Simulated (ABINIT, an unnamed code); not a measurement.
Records of electronic-structure calculations.

```cif
data_csh
_symmetry_space_group_name_H-M 'Fm-3m'
_symmetry_Int_Tables_number 225
_cell_length_a 6.0949
_cell_length_b 6.0949
_cell_length_c 6.0949
_cell_angle_alpha 90.000
_cell_angle_beta 90.000
_cell_angle_gamma 90.000
_cell_volume 226.41
loop_
_atom_site_label
_atom_site_type_symbol
_atom_site_symmetry_multiplicity
_atom_site_Wyckoff_symbol
_atom_site_fract_x
_atom_site_fract_y
_atom_site_fract_z
_atom_site_occupancy
Cs1 Cs 4 a 0.00000 0.00000 0.00000 1
H1 H 4 b 0.00000 0.50000 0.00000 1
_calc_subject 'CsH (Fm-3m): third-order response'
_calc_method 'DFT LDA, scalar-relativistic, plane waves, PseudoDojo norm-conserving pseudopotentials'
_calc_program 'ABINIT 10.8.3'
_calc_settings_of_one_run 'cutoff 31 Ha, 4×4×4 k-mesh, nonlocal form Legendre, fixed occupations, q point (0, 0, 0), field response on, Raman on, tolvrs 1.00e-10'
_calc_notes 'The database entry behind the starting cell differs from later determinations by our own check (0.1 to 0.3 % short, probably kX units). The program’s warnings: input ival=0 not equal disk file ival=5
. These are harmonic frequencies at zero temperature: anharmonic shifts and linewidths and thermal expansion are left out. Spin-orbit coupling is left out, which can matter for the heavy elements here.'
_calc_space_group_after_relaxation 'Fm-3m'
_calc_volume_per_atom '28.3 Å³'
_calc_highest_optical_zone_centre_mode_no_lo_to_term '454.1 cm⁻¹'
_calc_highest_mode_moved_by_the_lo_to_term '726.9 cm⁻¹'
_calc_mean_high_frequency_dielectric_constant '3.49'
_calc_largest_born_charge_in_size_third_of_the_trace '1.15 e'
_calc_mean_static_dielectric_constant '8.95'
_calc_imaginary_optical_modes_at_the_zone_centre_no_q_mesh_in_this_session 'none'
```

Wall times in the study that this comes from, which may hold more runs than are used here (LDA, CsH, 2 atoms), on shared hosts:

| program | run | k-mesh | cutoff | hardware | runs | wall time |
| --- | --- | --- | --- | --- | --- | --- |
| unnamed code | SCF | 6×6×6 | 843.6 eV | 2 threads of Arm Neoverse N1 | 1 | 1.7 s |
| unnamed code | cell relaxation | 6×6×6 | 843.6 eV | 2 threads of Arm Neoverse N1 | 2 | 3.4 to 8.5 s each |

Each time is that of one step. Some steps read the files of earlier runs, which need not all be listed here.

[Host names and launcher messages were left out of these logs when they were recorded.]

[Logs are printed without paths, hosts, clocks, repeated set-up lines and the standing remarks that a program may print on its own settings, such as how far it seeks lower states.]

[Hosts, paths, dates, database ids (printed as entryN), source tags and the programs' standing remarks are cut or masked in the printed files.]
